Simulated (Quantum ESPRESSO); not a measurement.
## ZnCo3C: which magnetic order is lowest

Aim: find out which collinear order of ZnCo3C costs least.

Program: Quantum ESPRESSO 7.5. Level of theory: PBE; plane waves with GBRV 1.5 PBE potentials, no spin-orbit coupling. Results are calculated unless marked as measured.

### 1. Starting point

Symmetry: Pm-3m, No. 221, cubic system. The conventional cell has a = 3.727 Å, b = 3.727 Å, c = 3.727 Å, α = 90.00°, β = 90.00°, γ = 90.00°. Zn has 12 Co at 2.64 Å nearest. Co has 2 C at 1.86 Å and 4 Zn at 2.64 Å and 8 Co at 2.64 Å nearest. C has 6 Co at 1.86 Å nearest. Farther neighbours are not listed.

The cell comes from Materials Project 2023-11-01, a database of computed structures, and need not be the stable phase.

### 2. Start 1: ferro +++

The signs are those of the starting moments on the seeded atoms, the atoms that are given a moment.

Contents of pw.in:

```
&CONTROL
  calculation = 'scf'
  prefix = 'pwscf'
  outdir = './tmp'
  pseudo_dir = './pseudo'
  disk_io = 'nowf'
/
&SYSTEM
  ibrav = 0
  celldm(1) = 8
  nat = 5
  ntyp = 3
  ecutwfc = 40
  ecutrho = 280
  nbnd = 51
  occupations = 'smearing'
  smearing = 'fd'
  degauss = 0.00734986
  nspin = 2
  starting_magnetization(1) = 0
  starting_magnetization(2) = 0.1176
  starting_magnetization(3) = 0
/
&ELECTRONS
  conv_thr = 1d-08
  electron_maxstep = 150
  mixing_beta = 0.3
/
ATOMIC_SPECIES
Zn     65.3800 zn_pbe_v1.uspp.F.UPF
Co     58.9332 co_pbe_v1.2.uspp.F.UPF
C      12.0110 c_pbe_v1.2.uspp.F.UPF
CELL_PARAMETERS alat
   0.8803653774225    0.0000000000000    0.0000000000000
   0.0000000000000    0.8803653774225    0.0000000000000
   0.0000000000000    0.0000000000000    0.8803653774225
ATOMIC_POSITIONS crystal
Zn      0.0000000000    0.0000000000    0.0000000000
Co      0.0000000000    0.5000000000    0.5000000000
Co      0.5000000000    0.5000000000    0.0000000000
Co      0.5000000000    0.0000000000    0.5000000000
C       0.5000000000    0.5000000000    0.5000000000
K_POINTS automatic
8 8 8 0 0 0
```

Started as:

```
OMP_NUM_THREADS=1 mpirun -n 2 pw.x -nk 2 -in pw.in > pw.out
```

Log:

```text
Program PWSCF v.7.5 starts

     Message from routine setup:
     using ibrav=0 with symmetry is DISCOURAGED, use correct ibrav instead

     K-points division:     npool     =       2
     Subspace diagonalization in iterative solution of the eigenvalue problem:

     G-vector sticks info
     --------------------
     sticks:   dense  smooth     PW     G-vecs:    dense   smooth      PW
     Sum        1101     633    193                27609    11981    2103

     Using Slab Decomposition

     bravais-lattice index     =            0
     lattice parameter (alat)  =       8.0000  a.u.
     unit-cell volume          =     349.3485 (a.u.)^3
     number of atoms/cell      =            5
     number of atomic types    =            3
     number of electrons       =        75.00
     number of Kohn-Sham states=           51
     kinetic-energy cutoff     =      40.0000  Ry
     charge density cutoff     =     280.0000  Ry
     scf convergence threshold =      1.0E-08
     mixing beta               =       0.3000
     number of iterations used =            8  plain     mixing
     Exchange-correlation= SLA  PW   PBE  PBE
                           (   1   4   3   4   0   0   0)

     celldm(1)=   8.000000  celldm(2)=   0.000000  celldm(3)=   0.000000
     celldm(4)=   0.000000  celldm(5)=   0.000000  celldm(6)=   0.000000

     crystal axes: (cart. coord. in units of alat)
               a(1) = (   0.880365   0.000000   0.000000 )
               a(2) = (   0.000000   0.880365   0.000000 )
               a(3) = (   0.000000   0.000000   0.880365 )

     reciprocal axes: (cart. coord. in units 2 pi/alat)
               b(1) = (  1.135892  0.000000  0.000000 )
               b(2) = (  0.000000  1.135892  0.000000 )
               b(3) = (  0.000000  0.000000  1.135892 )

     PseudoPot. # 1 for Zn read from file:
     zn_pbe_v1.uspp.F.UPF
     Pseudo is Ultrasoft, Zval = 20.0
     Generated by new atomic code, or converted to UPF format
     Using radial grid of  943 points,  6 beta functions with:
                l(1) =   0
                l(2) =   0
                l(3) =   1
                l(4) =   1
                l(5) =   2
                l(6) =   2
     Q(r) pseudized with  8 coefficients,  rinner =    1.100   1.100   1.100
                                                       1.100   1.100

     PseudoPot. # 2 for Co read from file:
     co_pbe_v1.2.uspp.F.UPF
     Pseudo is Ultrasoft + core correction, Zval = 17.0
     Generated by new atomic code, or converted to UPF format
     Using radial grid of  863 points,  6 beta functions with:
                l(1) =   0
                l(2) =   0
                l(3) =   1
                l(4) =   1
                l(5) =   2
                l(6) =   2
     Q(r) pseudized with  8 coefficients,  rinner =    1.200   1.200   1.200
                                                       1.200   1.200

     PseudoPot. # 3 for C  read from file:
     c_pbe_v1.2.uspp.F.UPF
     Pseudo is Ultrasoft + core correction, Zval =  4.0
     Generated by new atomic code, or converted to UPF format
     Using radial grid of  721 points,  4 beta functions with:
                l(1) =   0
                l(2) =   0
                l(3) =   1
                l(4) =   1
     Q(r) pseudized with  8 coefficients,  rinner =    1.100   1.100   1.100

     atomic species   valence    mass     pseudopotential
     Zn               20.00    65.38000     Zn( 1.00)
     Co               17.00    58.93320     Co( 1.00)
     C                 4.00    12.01100     C ( 1.00)

     Starting magnetic structure
     atomic species   magnetization
     Zn              0.000
     Co              0.118
     C               0.000

     48 Sym. Ops., with inversion, found

   Cartesian axes

     site n.     atom                  positions (alat units)
         1        Zn     tau(   1) = (   0.0000000   0.0000000   0.0000000  )
         2        Co     tau(   2) = (   0.0000000   0.4401827   0.4401827  )
         3        Co     tau(   3) = (   0.4401827   0.4401827   0.0000000  )
         4        Co     tau(   4) = (   0.4401827   0.0000000   0.4401827  )
         5        C      tau(   5) = (   0.4401827   0.4401827   0.4401827  )

     number of k points=    35  Fermi-Dirac smearing, width (Ry)=  0.0073
                       cart. coord. in units 2pi/alat
        k(    1) = (   0.0000000   0.0000000   0.0000000), wk =   0.0019531
        k(    2) = (   0.0000000   0.0000000   0.1419865), wk =   0.0117188
        k(    3) = (   0.0000000   0.0000000   0.2839730), wk =   0.0117188
        k(    4) = (   0.0000000   0.0000000   0.4259595), wk =   0.0117188
        k(    5) = (   0.0000000   0.0000000  -0.5679460), wk =   0.0058594
        [... 30 further k-points ...]

     Dense  grid:    27609 G-vectors     FFT dimensions: (  40,  40,  40)

     Smooth grid:    11981 G-vectors     FFT dimensions: (  30,  30,  30)

     Check: negative core charge=   -0.000040
     Generating pointlists ...
     new r_m :   0.2568 (alat units)  2.0543 (a.u.) for type    1
     new r_m :   0.1816 (alat units)  1.4526 (a.u.) for type    2
     new r_m :   0.1816 (alat units)  1.4526 (a.u.) for type    3

     Initial potential from superposition of free atoms

     starting charge      71.9998, renormalised to      75.0000
     Starting wfcs are   56 randomized atomic wfcs

     Self-consistent Calculation

     iteration #  1     ecut=    40.00 Ry     beta= 0.30
     Davidson diagonalization with overlap
     ethr =  1.00E-02,  avg # of iterations =  3.4

     total energy              =   -1348.67693613 Ry
     estimated scf accuracy    <      53.04947094 Ry

     total magnetization       =     3.31 Bohr mag/cell
     absolute magnetization    =     3.43 Bohr mag/cell

     iteration #  2     ecut=    40.00 Ry     beta= 0.30
     Davidson diagonalization with overlap
     ethr =  1.00E-02,  avg # of iterations =  3.0

     total energy              =   -1367.74757998 Ry
     estimated scf accuracy    <      18.38669307 Ry

     total magnetization       =     4.85 Bohr mag/cell
     absolute magnetization    =     5.16 Bohr mag/cell

     iteration #  3     ecut=    40.00 Ry     beta= 0.30
     Davidson diagonalization with overlap
     ethr =  1.00E-02,  avg # of iterations =  2.0

     total energy              =   -1368.62678483 Ry
     estimated scf accuracy    <       3.61262561 Ry

     total magnetization       =     2.74 Bohr mag/cell
     absolute magnetization    =     3.48 Bohr mag/cell

     [... further iterations left out ...]

     iteration # 17     ecut=    40.00 Ry     beta= 0.30
     Davidson diagonalization with overlap
     ethr =  1.23E-09,  avg # of iterations =  2.0

     total energy              =   -1368.51019395 Ry
     estimated scf accuracy    <       0.00000052 Ry

     total magnetization       =     0.97 Bohr mag/cell
     absolute magnetization    =     1.22 Bohr mag/cell

     iteration # 18     ecut=    40.00 Ry     beta= 0.30
     Davidson diagonalization with overlap
     ethr =  6.93E-10,  avg # of iterations =  2.0

     total energy              =   -1368.51019422 Ry
     estimated scf accuracy    <       0.00000010 Ry

     total magnetization       =     0.96 Bohr mag/cell
     absolute magnetization    =     1.22 Bohr mag/cell

     iteration # 19     ecut=    40.00 Ry     beta= 0.30
     Davidson diagonalization with overlap
     ethr =  1.38E-10,  avg # of iterations =  2.0

     total energy              =   -1368.51019434 Ry
     estimated scf accuracy    <       0.00000001 Ry

     total magnetization       =     0.96 Bohr mag/cell
     absolute magnetization    =     1.22 Bohr mag/cell

     iteration # 20     ecut=    40.00 Ry     beta= 0.30
     Davidson diagonalization with overlap
     ethr =  1.50E-11,  avg # of iterations =  2.1

     Magnetic moment per site  (integrated on atomic sphere of radius R)
     atom   1 (R=0.257)  charge= 18.7187  magn= -0.0218
     atom   2 (R=0.182)  charge= 14.0602  magn=  0.3425
     atom   3 (R=0.182)  charge= 14.0602  magn=  0.3425
     atom   4 (R=0.182)  charge= 14.0602  magn=  0.3425
     atom   5 (R=0.182)  charge=  2.8780  magn= -0.0352

     End of self-consistent calculation

     [... lines left out ...]
     the Fermi energy is    16.8419 ev

!    total energy              =   -1368.51019436 Ry
     estimated scf accuracy    <          3.3E-09 Ry
     smearing contrib. (-TS)   =      -0.01055044 Ry
     internal energy E=F+TS    =   -1368.49964392 Ry

     The total energy is F=E-TS. E is the sum of the following terms:
     one-electron contribution =    -831.66105881 Ry
     hartree contribution      =     459.90506343 Ry
     xc contribution           =    -143.95297550 Ry
     ewald contribution        =    -852.79067304 Ry

     total magnetization       =     0.96 Bohr mag/cell
     absolute magnetization    =     1.22 Bohr mag/cell

     convergence has been achieved in  20 iterations

=------------------------------------------------------------------------------=
   JOB DONE.
=------------------------------------------------------------------------------=
```

Elapsed: 94 s, on 2 MPI ranks of Arm Neoverse V1, shared host; peak memory 0.31 GiB; 3.1 min of CPU time.

Spin moment in the atom's sphere by atom:

```
atom  spin moment in the atom's sphere (μB)
 Zn1                                 -0.022
 Co2                                  0.343
 Co3                                  0.343
 Co4                                  0.343
  C5                                 -0.035
```

This step gave:

```yaml
smearing_term_ts: 0.1435 eV
magnetization: 0.963 μB
absolute_magnetization: 1.218 μB
final_state: ferromagnetic
```

[end of part 1 of 2]

[Logs and program files are shortened in this print: banners, set-up blocks, solver, clock and traceback lines can be left out without a mark of their own.]

[Logs are printed without paths, hosts, clocks, repeated set-up lines and the standing remarks that a program may print on its own settings, such as how far it seeks lower states.]

[Hosts, paths, dates, database ids (printed as entryN), source tags and the programs' standing remarks are cut or masked in the printed files.]

[Where a cell is said to come from a database of computed structures, the database is the Materials Project.]
